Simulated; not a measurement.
## H_O (0) in a 64-atom cell of SiBi2O5 (Cmc2_1)

How does the lattice of SiBi2O5 (Cmc2_1) respond to H_O at charge 0, and which states lie at the filling edge? The model is a cell of 64 host atoms with 1 O taken out and 1 H put in.

Method: plane-wave PAW DFT, PBEsol; relaxation and single points of a defect supercell.

**1. The starting structure**

The cell holds 64 atoms: 8 Si, 16 Bi, 39 O and 1 H. Cell: a = 10.655 Å, b = 10.961 Å, c = 8.065 Å, α = 109.9°, β = 90.0°, γ = 90.0°. It derives from SiBi2O5 (space group Cmc2_1). Nearest the centre at fractional (0.492, 0.621, 0.501): H23 at 0.00 Å, Bi22 at 2.18 Å, Bi36 at 2.26 Å, Bi19 at 2.31 Å, Bi53 at 2.49 Å, O57 at 2.67 Å, O25 at 2.67 Å, O26 at 2.74 Å.

Known beforehand: the electronic dielectric constant, (4.57, 5.22, 5.26), and the static one, (17.71, 36.94, 38.67), computed on the host (DFPT, PBEsol).

The cell's shortest repeat is 8.1 Å.

Spin is on, and the cell's moment is fixed at 1 μB.

**2. Relaxing the atoms, PBEsol**

Each atom starts 0.08 Å or so off its site in a random direction. Forces are taken at one point at (¼, ¼, ¼). The electron count is odd, so at least one spin is unpaired; this run locks the moment at 1 μB.

The input, q0_M1.relax/input.yaml:

```yaml
crystal:
  lattice:
    - [0.0, 0.0, -10.65471664]
    - [0.0, 10.96114708, 0.0]
    - [7.58560183, -2.74028677, 0.0]
  atoms:
    - { symbol: Si, position: [0.09979306, 0.16058631, 0.0] }
    - { symbol: Si, position: [0.34979306, 0.33941369, 0.0] }
    - { symbol: Bi, position: [0.37758924, 0.02779022, 0.66926942] }
    - { symbol: Bi, position: [0.12758924, 0.47220978, 0.33073058] }
    - { symbol: Bi, position: [0.12758924, 0.30684449, 0.66926942] }
    - { symbol: Bi, position: [0.37758924, 0.19315551, 0.33073058] }
    - { symbol: O, position: [0.49242839, 0.1206775, 0.50094877] }
    - { symbol: O, position: [0.24242839, 0.3793225, 0.49905123] }
    - { symbol: O, position: [0.24242839, 0.12979689, 0.50094877] }
    - { symbol: O, position: [0.49242839, 0.37020311, 0.49905123] }
    - { symbol: O, position: [0.08770652, 0.04099567, 0.81619981] }
    - { symbol: O, position: [0.33770652, 0.45900433, 0.18380019] }
    - { symbol: O, position: [0.48575963, 0.26527088, 0.0] }
    - { symbol: O, position: [0.23575963, 0.23472912, 0.0] }
    - { symbol: O, position: [0.08770652, 0.13289577, 0.18380019] }
    - { symbol: O, position: [0.33770652, 0.36710423, 0.81619981] }
    - { symbol: Si, position: [0.09979306, 0.66058631, 0.0] }
    - { symbol: Si, position: [0.34979306, 0.83941369, 0.0] }
    - { symbol: Bi, position: [0.37758924, 0.52779022, 0.66926942] }
    - { symbol: Bi, position: [0.12758924, 0.97220978, 0.33073058] }
    - { symbol: Bi, position: [0.12758924, 0.80684449, 0.66926942] }
    - { symbol: Bi, position: [0.37758924, 0.69315551, 0.33073058] }
    - { symbol: H, position: [0.49242839, 0.6206775, 0.50094877] }
    - { symbol: O, position: [0.24242839, 0.8793225, 0.49905123] }
    - { symbol: O, position: [0.24242839, 0.62979689, 0.50094877] }
    - { symbol: O, position: [0.49242839, 0.87020311, 0.49905123] }
    - { symbol: O, position: [0.08770652, 0.54099567, 0.81619981] }
    - { symbol: O, position: [0.33770652, 0.95900433, 0.18380019] }
    - { symbol: O, position: [0.48575963, 0.76527088, 0.0] }
    - { symbol: O, position: [0.23575963, 0.73472912, 0.0] }
    - { symbol: O, position: [0.08770652, 0.63289577, 0.18380019] }
    - { symbol: O, position: [0.33770652, 0.86710423, 0.81619981] }
    - { symbol: Si, position: [0.59979306, 0.16058631, 0.0] }
    - { symbol: Si, position: [0.84979306, 0.33941369, 0.0] }
    - { symbol: Bi, position: [0.87758924, 0.02779022, 0.66926942] }
    - { symbol: Bi, position: [0.62758924, 0.47220978, 0.33073058] }
    - { symbol: Bi, position: [0.62758924, 0.30684449, 0.66926942] }
    - { symbol: Bi, position: [0.87758924, 0.19315551, 0.33073058] }
    - { symbol: O, position: [0.99242839, 0.1206775, 0.50094877] }
    - { symbol: O, position: [0.74242839, 0.3793225, 0.49905123] }
    - { symbol: O, position: [0.74242839, 0.12979689, 0.50094877] }
    - { symbol: O, position: [0.99242839, 0.37020311, 0.49905123] }
    - { symbol: O, position: [0.58770652, 0.04099567, 0.81619981] }
    - { symbol: O, position: [0.83770652, 0.45900433, 0.18380019] }
    - { symbol: O, position: [0.98575963, 0.26527088, 0.0] }
    - { symbol: O, position: [0.73575963, 0.23472912, 0.0] }
    - { symbol: O, position: [0.58770652, 0.13289577, 0.18380019] }
    - { symbol: O, position: [0.83770652, 0.36710423, 0.81619981] }
    - { symbol: Si, position: [0.59979306, 0.66058631, 0.0] }
    - { symbol: Si, position: [0.84979306, 0.83941369, 0.0] }
    - { symbol: Bi, position: [0.87758924, 0.52779022, 0.66926942] }
    - { symbol: Bi, position: [0.62758924, 0.97220978, 0.33073058] }
    - { symbol: Bi, position: [0.62758924, 0.80684449, 0.66926942] }
    - { symbol: Bi, position: [0.87758924, 0.69315551, 0.33073058] }
    - { symbol: O, position: [0.99242839, 0.6206775, 0.50094877] }
    - { symbol: O, position: [0.74242839, 0.8793225, 0.49905123] }
    - { symbol: O, position: [0.74242839, 0.62979689, 0.50094877] }
    - { symbol: O, position: [0.99242839, 0.87020311, 0.49905123] }
    - { symbol: O, position: [0.58770652, 0.54099567, 0.81619981] }
    - { symbol: O, position: [0.83770652, 0.95900433, 0.18380019] }
    - { symbol: O, position: [0.98575963, 0.76527088, 0.0] }
    - { symbol: O, position: [0.73575963, 0.73472912, 0.0] }
    - { symbol: O, position: [0.58770652, 0.63289577, 0.18380019] }
    - { symbol: O, position: [0.83770652, 0.86710423, 0.81619981] }
  host:
    repeats: [2, 2, 1]
    atoms:
      - { symbol: Si, position: [0.19958612, 0.32117263, 0.0] }
      - { symbol: Si, position: [0.69958612, 0.67882737, 0.0] }
      # ... 14 more atoms of the perfect host
basis:
  ecutwfc: 420
  xc_grid: 2
hamiltonian:
  xc: pbesol
kpoints:
  mp_grid: { grid: [1, 1, 1], shift: [0.25, 0.25, 0.25] }
magnetization:
  spin_polarized: true
  initial_magnetization: 1
  spin_locking: { lock_magnetization: hard }
scf:
  occupations: { method: fixed }
  max_iter: 100
output:
  forces: true
  charged_corrections:
    epsilon: [4.57, 5.22, 5.26]
    static_epsilon: [17.71, 36.94, 38.67]
    defect_position: [0.492498, 0.619727, 0.500303]
relax:
  f_tol: 0.02
  max_steps: 80
  random_displacement: { amplitude: 0.08, seed: 5928 }
checkpoint:
  write: "../q0_M1.relax.run"
  compress: false
  write_wavefunctions: true
  write_every: 100000
```

Command:

```sh
$ dft run input.yaml --threads 4 --pin off --max-ram 6594MiB --backend cpu --events-out ev --progress --plain --runs-dir out
```

Numbers of over 12 decimals in the logs are rounded to 6 here.

The log of the run:

```text
[... repeated set-up lines and file paths are left out, and long positions are rounded to six places ...]
Engine: dft, x86_64-unknown-linux-gnu
Pseudopotentials: kind: paw
Pseudopotential: Si, paw, valence charge 4, recommended cutoff 420 eV (normal), Si.paw
Pseudopotential: Bi, paw, valence charge 15, recommended cutoff 420 eV (normal), Bi.paw
Pseudopotential: O, paw, valence charge 6, recommended cutoff 420 eV (normal), O.paw
Pseudopotential: H, paw, valence charge 1, recommended cutoff 420 eV (normal), H.paw
Functional definition: PBEsol
  exchange = pbesol_x
  correlation = pbesol_c
Crystal: 64 atoms, lattice volume = 885.907 Å³
Basis set: ecut = 420 eV, 17341 PW (Γ), exchange–correlation on 144×150×108 points (8 copies of the dense FFT grid, shifted against one another)
Bands: 318, of which v1, the nominal top of the filled ones, is band 254 counted from 1 (253 counted from 0)
Symmetry: 1 space group operations
k-points: 1
Non-local potential: Si, projectors of the file, l = 0: 2, l = 1: 2, l = 2: 2
Non-local potential: Bi, projectors of the file, l = 0: 2, l = 1: 2, l = 2: 2, l = 3: 2
Non-local potential: O, projectors of the file, l = 0: 2, l = 1: 2, l = 2: 1
Non-local potential: H, projectors of the file, l = 0: 2, l = 1: 1
PAW form: soft (Blöchl's): semilocal exchange-correlation on the pseudo side does not see the compensation charge
PAW frozen core: Si, regenerated for the run's functional, and the local potential with it (the file was generated under x = pbe(κ = 0.804, μ = 0.219515), c = pbe(β = 0.066725))
PAW frozen core: Bi, regenerated for the run's functional, and the local potential with it (the file was generated under x = pbe(κ = 0.804, μ = 0.219515), c = pbe(β = 0.066725))
PAW frozen core: O, regenerated for the run's functional, and the local potential with it (the file was generated under x = pbe(κ = 0.804, μ = 0.219515), c = pbe(β = 0.066725))
PAW one-centre angular grid: Si, 110 points (default); XC on 64 Gauss nodes
PAW one-centre angular grid: Bi, 590 points (default); XC on 64 Gauss nodes
PAW one-centre angular grid: O, 110 points (default); XC on 64 Gauss nodes
PAW one-centre angular grid: H, 110 points (default); XC on 64 Gauss nodes
Initial density: superposition of atomic densities (chi_scale 0.1, normalization cell, long waves kept (reshape's long-wave potential 0.48 eV rms))
Starting moments: Σ|m| = 1 μB on 64 of 64 sites
Initial wavefunctions: pseudopotential atomic-orbital guess
Functional: x = pbesol(κ = 0.804, μ = 0.123457), c = pbesol(β = 0.046)
SCF iter   1: F=—  HF=-222757.919381 eV  |F-HF|=—  |Δ(HF+E_count)|=         —  Δρ=3.37e-2 (↑3.30e-2 ↓3.37e-2)  dr2=4.31e1  dr2_m=5.56e-2  M=1.000 μB ∫|m|=1.031 μB  β_m=0.30  ethr=3.10e-3  ⟨swp⟩=5.0  Hψ=1926  notcnv=0  defer=122
preconditioner: auto → Resta (q_TF=auto, 2.486 Å⁻¹)  ε∞=3.4  [insulator: Δε(μ)=0.263 eV  Ē_g=18.243 eV  n_scr=232 (ndim 8)  ℏωp=28.1 eV  f_vac=0.006  ε∞_Penn≈3.4]
spin=Collinear: Resta preconditioning applied to the charge; magnetization (m = ρ↑ − ρ↓) channel mixes plain (no charge-response kernel on spin).
SCF iter   2: F=—  HF=-222750.141325 eV  |F-HF|=—  |Δ(HF+E_count)|=    7.78e0  Δρ=2.10e-2 (↑2.05e-2 ↓2.10e-2)  dr2=1.44e1  dr2_m=2.05e-2  M=1.000 μB ∫|m|=1.019 μB  β_m=0.47  ethr=3.10e-3  ⟨swp⟩=2.0  Hψ=914  notcnv=0  defer=122
SCF iter   3: F=—  HF=-222746.985503 eV  |F-HF|=—  |Δ(HF+E_count)|=    3.16e0  Δρ=7.57e-3 (↑7.49e-3 ↓7.57e-3)  dr2=1.69e0  dr2_m=6.26e-3  M=1.000 μB ∫|m|=1.032 μB  β_m=0.56  ethr=2.85e-3  ⟨swp⟩=3.5  Hψ=958  notcnv=0  defer=124
SCF iter   4: F=—  HF=-222746.863890 eV  |F-HF|=—  |Δ(HF+E_count)|=   1.22e-1  Δρ=2.86e-3 (↑2.86e-3 ↓2.56e-3)  dr2=2.70e-1  dr2_m=2.69e-3  M=1.000 μB ∫|m|=1.043 μB  β_m=0.57  ethr=3.33e-4  ⟨swp⟩=3.0  Hψ=1189  notcnv=0  defer=125
SCF iter   5: F=—  HF=-222746.861693 eV  |F-HF|=—  |Δ(HF+E_count)|=   2.20e-3  Δρ=1.09e-3 (↑1.09e-3 ↓1.06e-3)  dr2=3.93e-2  dr2_m=1.32e-4  M=1.000 μB ∫|m|=1.051 μB  β_m=0.64  ethr=5.32e-5  ⟨swp⟩=3.0  Hψ=751  notcnv=0  defer=125
SCF iter   6: F=—  HF=-222746.872024 eV  |F-HF|=—  |Δ(HF+E_count)|=   1.03e-2  Δρ=5.84e-4 (↑5.84e-4 ↓5.78e-4)  dr2=1.22e-2  dr2_m=1.31e-5  M=1.000 μB ∫|m|=1.055 μB  β_m=0.60  ethr=7.76e-6  ⟨swp⟩=2.0  Hψ=811  notcnv=0  defer=125
SCF iter   7: F=—  HF=-222746.873228 eV  |F-HF|=—  |Δ(HF+E_count)|=   1.20e-3  Δρ=2.11e-4 (↑2.11e-4 ↓2.07e-4)  dr2=1.58e-3  dr2_m=5.08e-6  M=1.000 μB ∫|m|=1.057 μB  β_m=0.71  ethr=2.40e-6  ⟨swp⟩=2.0  Hψ=811  notcnv=0  defer=125
SCF iter   8: F=—  HF=-222746.875745 eV  |F-HF|=—  |Δ(HF+E_count)|=   2.52e-3  Δρ=1.33e-4 (↑1.33e-4 ↓1.31e-4)  dr2=6.32e-4  dr2_m=1.67e-6  M=1.000 μB ∫|m|=1.058 μB  β_m=0.63  ethr=3.12e-7  ⟨swp⟩=2.0  Hψ=983  notcnv=0  defer=125
SCF iter   9: F=—  HF=-222746.875859 eV  |F-HF|=—  |Δ(HF+E_count)|=   1.15e-4  Δρ=3.69e-5 (↑3.69e-5 ↓3.61e-5)  dr2=5.26e-5  dr2_m=5.64e-8  M=1.000 μB ∫|m|=1.058 μB  β_m=0.68  ethr=1.25e-7  ⟨swp⟩=2.0  Hψ=861  notcnv=0  defer=125
SCF iter  10: F=—  HF=-222746.875908 eV  |F-HF|=—  |Δ(HF+E_count)|=   4.84e-5  Δρ=2.19e-5 (↑2.19e-5 ↓2.14e-5)  dr2=1.71e-5  dr2_m=2.17e-8  M=1.000 μB ∫|m|=1.058 μB  β_m=0.65  ethr=1.97e-9  ⟨swp⟩=4.0  Hψ=1797  notcnv=0
SCF iter  11: F=-222746.875915 eV  HF=-222746.875914 eV  |F-HF|=1.11e-6  |Δ(HF+E_count)|=   5.68e-6  Δρ=1.00e-5 (↑1.00e-5 ↓9.93e-6)  dr2=3.71e-6  dr2_m=5.94e-9  M=1.000 μB ∫|m|=1.058 μB  ethr=1.97e-9  ⟨swp⟩=4.0  Hψ=1500  notcnv=0
SCF 1 converged in 11 iterations: F = -222746.875915 eV  dr2 = 3.71e-6
  greatest PAW one-centre occupation: 0.992 electrons in one spin orbital (limit 2), on the Bi atom at site 36 (counted from 0), in its partial waves of l = 2
relax step   1: F+E_penalty+E_count = -222746.87591468 eV  Δ(F+E_penalty+E_count) = +0.000e0 eV  max|allowed force component| = 4.952e0 eV/Å  Δτ_max = 0.0000 Å  (11 SCF iters, dr2 threshold 1.00e-5 eV, accepted)
[... the SCF cycles and remarks between the steps are left out from here to the last step ...]
relax step   2: F+E_penalty+E_count = -222748.81771630 eV  Δ(F+E_penalty+E_count) = -1.942e0 eV  max|allowed force component| = 2.339e0 eV/Å  Δτ_max = 0.1982 Å  (7 SCF iters, dr2 threshold 1.00e-4 eV, accepted)
relax step   3: F+E_penalty+E_count = -222749.46251804 eV  Δ(F+E_penalty+E_count) = -6.448e-1 eV  max|allowed force component| = 1.421e0 eV/Å  Δτ_max = 0.2000 Å  (6 SCF iters, dr2 threshold 1.00e-4 eV, accepted)
relax step   4: F+E_penalty+E_count = -222749.76254195 eV  Δ(F+E_penalty+E_count) = -3.000e-1 eV  max|allowed force component| = 3.473e-1 eV/Å  Δτ_max = 0.1840 Å  (7 SCF iters, dr2 threshold 1.00e-4 eV, accepted)
relax step   5: F+E_penalty+E_count = -222749.69040702 eV  Δ(F+E_penalty+E_count) = +7.213e-2 eV  max|allowed force component| = 4.649e-1 eV/Å  Δτ_max = 0.2000 Å  (9 SCF iters, dr2 threshold 7.54e-6 eV, rejected (line search))
relax step   6: F+E_penalty+E_count = -222749.87725199 eV  Δ(F+E_penalty+E_count) = -1.147e-1 eV  max|allowed force component| = 9.746e-2 eV/Å  Δτ_max = 0.0973 Å  (10 SCF iters, accepted)
relax step   7: F+E_penalty+E_count = -222749.88137347 eV  Δ(F+E_penalty+E_count) = -4.121e-3 eV  max|allowed force component| = 9.680e-2 eV/Å  Δτ_max = 0.1000 Å  (8 SCF iters, dr2 threshold 5.94e-7 eV, accepted)
relax step   8: F+E_penalty+E_count = -222749.88836985 eV  Δ(F+E_penalty+E_count) = -6.996e-3 eV  max|allowed force component| = 6.203e-2 eV/Å  Δτ_max = 0.0902 Å  (8 SCF iters, dr2 threshold 7.38e-7 eV, accepted)
relax step   9: F+E_penalty+E_count = -222749.89064990 eV  Δ(F+E_penalty+E_count) = -2.280e-3 eV  max|allowed force component| = 3.698e-2 eV/Å  Δτ_max = 0.0205 Å  (6 SCF iters, dr2 threshold 1.58e-6 eV, accepted)
relax step  10: F+E_penalty+E_count = -222749.89207392 eV  Δ(F+E_penalty+E_count) = -1.424e-3 eV  max|allowed force component| = 2.277e-2 eV/Å  Δτ_max = 0.0221 Å  (7 SCF iters, dr2 threshold 4.86e-7 eV, accepted)
relax step  11: F+E_penalty+E_count = -222749.89215136 eV  Δ(F+E_penalty+E_count) = -7.744e-5 eV  max|allowed force component| = 2.634e-2 eV/Å  Δτ_max = 0.0158 Å  (7 SCF iters, accepted)
SCF iter   1: F=—  HF=-222749.891652 eV  |F-HF|=—  |Δ(HF+E_count)|=         —  Δρ=1.77e-4 (↑1.74e-4 ↓1.77e-4)  dr2=6.69e-4  dr2_m=1.34e-6  M=1.000 μB ∫|m|=1.066 μB  β_m=0.30  ethr=1.59e-6  ⟨swp⟩=5.0  Hψ=1218  notcnv=0  defer=125
SCF iter   2: F=—  HF=-222749.891569 eV  |F-HF|=—  |Δ(HF+E_count)|=   8.30e-5  Δρ=1.25e-4 (↑1.22e-4 ↓1.25e-4)  dr2=3.23e-4  dr2_m=6.88e-7  M=1.000 μB ∫|m|=1.066 μB  β_m=0.63  ethr=1.32e-7  ⟨swp⟩=1.0  Hψ=678  notcnv=0  defer=124
SCF iter   3: F=—  HF=-222749.891517 eV  |F-HF|=—  |Δ(HF+E_count)|=   5.22e-5  Δρ=3.78e-5 (↑3.78e-5 ↓3.72e-5)  dr2=4.69e-5  dr2_m=8.33e-8  M=1.000 μB ∫|m|=1.066 μB  β_m=0.57  ethr=6.37e-8  ⟨swp⟩=2.5  Hψ=980  notcnv=0  defer=120
SCF iter   4: F=—  HF=-222749.892592 eV  |F-HF|=—  |Δ(HF+E_count)|=   1.08e-3  Δρ=1.11e-5 (↑1.11e-5 ↓1.08e-5)  dr2=3.95e-6  dr2_m=2.64e-8  M=1.000 μB ∫|m|=1.066 μB  β_m=0.63  ethr=9.25e-9  ⟨swp⟩=2.0  Hψ=799  notcnv=0  defer=120
SCF iter   5: F=—  HF=-222749.892592 eV  |F-HF|=—  |Δ(HF+E_count)|=   7.44e-8  Δρ=3.80e-6 (↑3.80e-6 ↓3.70e-6)  dr2=4.43e-7  dr2_m=2.75e-9  M=1.000 μB ∫|m|=1.066 μB  β_m=0.63  ethr=7.80e-10  ⟨swp⟩=2.0  Hψ=795  notcnv=0  defer=120
SCF iter   6: F=-222749.892592 eV  HF=-222749.892592 eV  |F-HF|=2.21e-8  |Δ(HF+E_count)|=   4.12e-8  Δρ=1.74e-6 (↑1.74e-6 ↓1.73e-6)  dr2=8.81e-8  dr2_m=3.94e-10  M=1.000 μB ∫|m|=1.066 μB  ethr=1.97e-11  ⟨swp⟩=4.0  Hψ=1927  notcnv=0
SCF 12 converged in 6 iterations: F = -222749.892592 eV  dr2 = 8.81e-8
relax step  12: F+E_penalty+E_count = -222749.89259210 eV  Δ(F+E_penalty+E_count) = -4.407e-4 eV  max|allowed force component| = 1.093e-2 eV/Å  Δτ_max = 0.0099 Å  (6 SCF iters, accepted)
NSCF: frozen V_eff on 1 k-points
the band table was solved once a step of the walk had ended and its energy, with any forces and stress, was formed, with the checks that follow a solve (2704 applications of the Hamiltonian). They found nothing against the state; [...]
SCF converged after 6 iterations
Stability checked in part: among states of this total moment the steps that led to this state did not find it unstable. No probe was made; neither looks for a lower state of another moment (fixed_total_moment; see scf.lower_state_search)
Magnetization: 1.0000 μB (254.0000 up, 253.0000 down)
Absolute magnetization: 1.0680 μB (∫|ρ↑−ρ↓|, with the PAW one-centre terms)
Spin contamination: 0.0006 ħ² per cell (⟨S²⟩ above its minimum at these occupations)
Per-site moments (μB) at R_I (Å): [(8.443731060985101e-5, 0.666347), (0.00052153, 0.665417), (0.00636902, 0.905051), [... 61 left out ...]
Free energy (F): -222749.892592 eV
Harris-Foulkes:  -222749.892592 eV  (|F-HF|=2.21e-8)
Internal energy: -222749.892592 eV  (E = F + TS)
E sigma→0 (E₀):  -222749.892592 eV
Fermi energy:    11.438626 (↑ 11.438626, ↓ 8.213686) eV
--- Per-component energies (eV) ---
  E_band       = -1523.119667
  E_kinetic    = 12059.575222
  E_local      = -39093.845810  (includes V_loc(G=0)·N_el)
  E_nonlocal   = 11144.759324
  E_hartree    = 13387.962969
  E_xc         = -5721.797150
  E_vxc        = -6375.134036  (∫ρ·V_xc dr)
  E_paw        = -178099.445814  (= ΣΔE_a)
  E_vpaw       = -6034.491274  (= ΣTr[D̂ρ^β])
  E_aug_tail   = 0.087469  (compensation charges beyond the density's cutoff)
  E_ewald      = -36430.253552
  E_core_change = 3.064749  (= ΣΔE_core)
  E_smearing   = -0.000000  (= −TS)
  E_closure    = 0.000000  (closes the sum)
  Σ components = -222749.892592   (vs F -222749.892592, Δ=0.00e0)
--- Forces (eV/Å), atoms counted from 1 ---
  atom   1  Si     0.00090943    -0.00226450     0.00057383
  atom   2  Si    -0.01093422     0.00700599     0.00357688
  [... 7 atoms left out ...]
  atom  10  O     -0.00554608    -0.00612194    -0.00684681
  [... 8 atoms left out ...]
  atom  19  Bi     0.00072616     0.00771530    -0.00189663
  [... 2 atoms left out ...]
  atom  22  Bi    -0.00095199    -0.00158779    -0.00232292
  atom  23  H     -0.00063105     0.00018138     0.00141417
  [... 1 atom left out ...]
  atom  25  O     -0.00189341     0.00115564    -0.00225243
  atom  26  O      0.00433102    -0.00273980    -0.00223096
  [... 9 atoms left out ...]
  atom  36  Bi     0.00603623     0.00416116     0.00336377
  [... 16 atoms left out ...]
  atom  53  Bi    -0.00311201     0.00162579     0.00108944
  [... 3 atoms left out ...]
  atom  57  O      0.00062696    -0.00187878     0.00246315
  [... 5 atoms left out ...]
  atom  63  O     -0.00445826     0.00229987     0.00040091
  [... 1 atom left out ...]
  max |Σ_I F_I| component: 4.56e-5 eV/Å
--- Band table (eV) ---
  k-point 0 ↑: bands = ["-13.4852", "-13.4428", "-13.4345", "-13.4182", [... 310 left out ...] "17.6279", "17.7152", "17.7618", "17.7843"]
  k-point 0 ↓: bands = ["-13.4798", "-13.4375", "-13.4280", "-13.4128", [... 310 left out ...] "17.6601", "17.7477", "17.7893", "17.8134"]
--- Relaxed structure (12 steps of the walk, 11 accepted, 0 SCFs on fresh bases) ---
  F+E_penalty+E_count = -222749.89259210 eV   max|allowed force component| = 1.093e-2 eV/Å
  atoms:
    - { symbol: Si, position: [0.100553, 0.163079, 0.001337] }
    - { symbol: Si, position: [0.351246, 0.340744, 0.000363] }
    [... 7 atoms left out ...]
    - { symbol: O, position: [0.492981, 0.371693, 0.499245] }
    [... 8 atoms left out ...]
    - { symbol: Bi, position: [0.374475, 0.523057, 0.676917] }
    [... 2 atoms left out ...]
    - { symbol: Bi, position: [0.378522, 0.695020, 0.329099] }
    - { symbol: H, position: [0.482741, 0.620900, 0.481589] }
    [... 1 atom left out ...]
    - { symbol: O, position: [0.244670, 0.629695, 0.503205] }
    - { symbol: O, position: [0.493822, 0.871369, 0.501510] }
    [... 9 atoms left out ...]
    - { symbol: Bi, position: [0.632429, 0.470977, 0.327112] }
    [... 16 atoms left out ...]
    - { symbol: Bi, position: [0.630423, 0.818023, 0.681619] }
    [... 3 atoms left out ...]
    - { symbol: O, position: [0.733490, 0.631834, 0.505029] }
    [... 5 atoms left out ...]
    - { symbol: O, position: [0.589086, 0.634681, 0.185352] }
    [... 1 atom left out ...]
```

Wall time 2.1 min (4 threads of Intel Xeon 6975P-C (Granite Rapids), shared host); peak memory 3.2 GiB; 8.1 min of CPU time.

Relaxation path:

| step | energy less that of the first step (eV) | largest force component (eV/Å) |
| --- | --- | --- |
| 1 | 0.0000 | 4.9521 |
| 2 | -1.9418 | 2.3392 |
| 3 | -2.5866 | 1.4215 |
| 4 | -2.8866 | 0.3473 |
| 5 | -2.8145 | 0.4649 |
| 6 | -3.0013 | 0.0975 |
| 7 | -3.0055 | 0.0968 |
| 8 | -3.0125 | 0.0620 |
| 9 | -3.0147 | 0.0370 |
| 10 | -3.0162 | 0.0228 |
| 11 | -3.0162 | 0.0263 |
| 12 | -3.0167 | 0.0109 |

Relaxation step 5 was tried and not accepted.

The atoms that moved most (Å, from the sites as typed, ahead of the random displacement, the mean shift of all atoms taken out):

| atom | dx | dy | dz | length |
| --- | --- | --- | --- | --- |
| H23 | -0.146 | 0.048 | 0.096 | 0.181 |
| Bi53 | 0.094 | 0.081 | -0.037 | 0.130 |
| Bi19 | 0.059 | -0.080 | 0.026 | 0.103 |
| O57 | 0.031 | 0.004 | 0.088 | 0.094 |
| O44 | 0.000 | -0.015 | 0.084 | 0.085 |
| O64 | 0.029 | 0.039 | 0.057 | 0.075 |
| Bi36 | -0.027 | -0.011 | -0.059 | 0.066 |
| Bi35 | 0.000 | 0.054 | -0.033 | 0.063 |

The largest force component ends at 0.0109 eV/Å, within the tolerance of 0.02 eV/Å. The energy fell by 3.02 eV, counted from the randomly displaced start.

Neighbours of H23 at the end:

| atom | distance (Å) |
| --- | --- |
| Bi22 | 2.021 |
| Bi36 | 2.325 |
| Bi19 | 2.472 |
| O25 | 2.542 |
| O57 | 2.678 |
| O63 | 2.695 |
| O26 | 2.698 |
| Bi53 | 2.716 |

(Part 1 of 2 ends here.)

[Logs are printed without paths, hosts, clocks, repeated set-up lines and the standing remarks that a program may print on its own settings, such as how far it seeks lower states.]

[Hosts, paths, dates, database ids (printed as entryN), source tags and the programs' standing remarks are cut or masked in the printed files.]

[A defect's name tells the site on which it was built; relaxed atoms can leave that site.]

[For some hosts the program warned that the k-mesh of the response run may be too coarse for force constants and the static dielectric constant; such warnings are not shown here.]
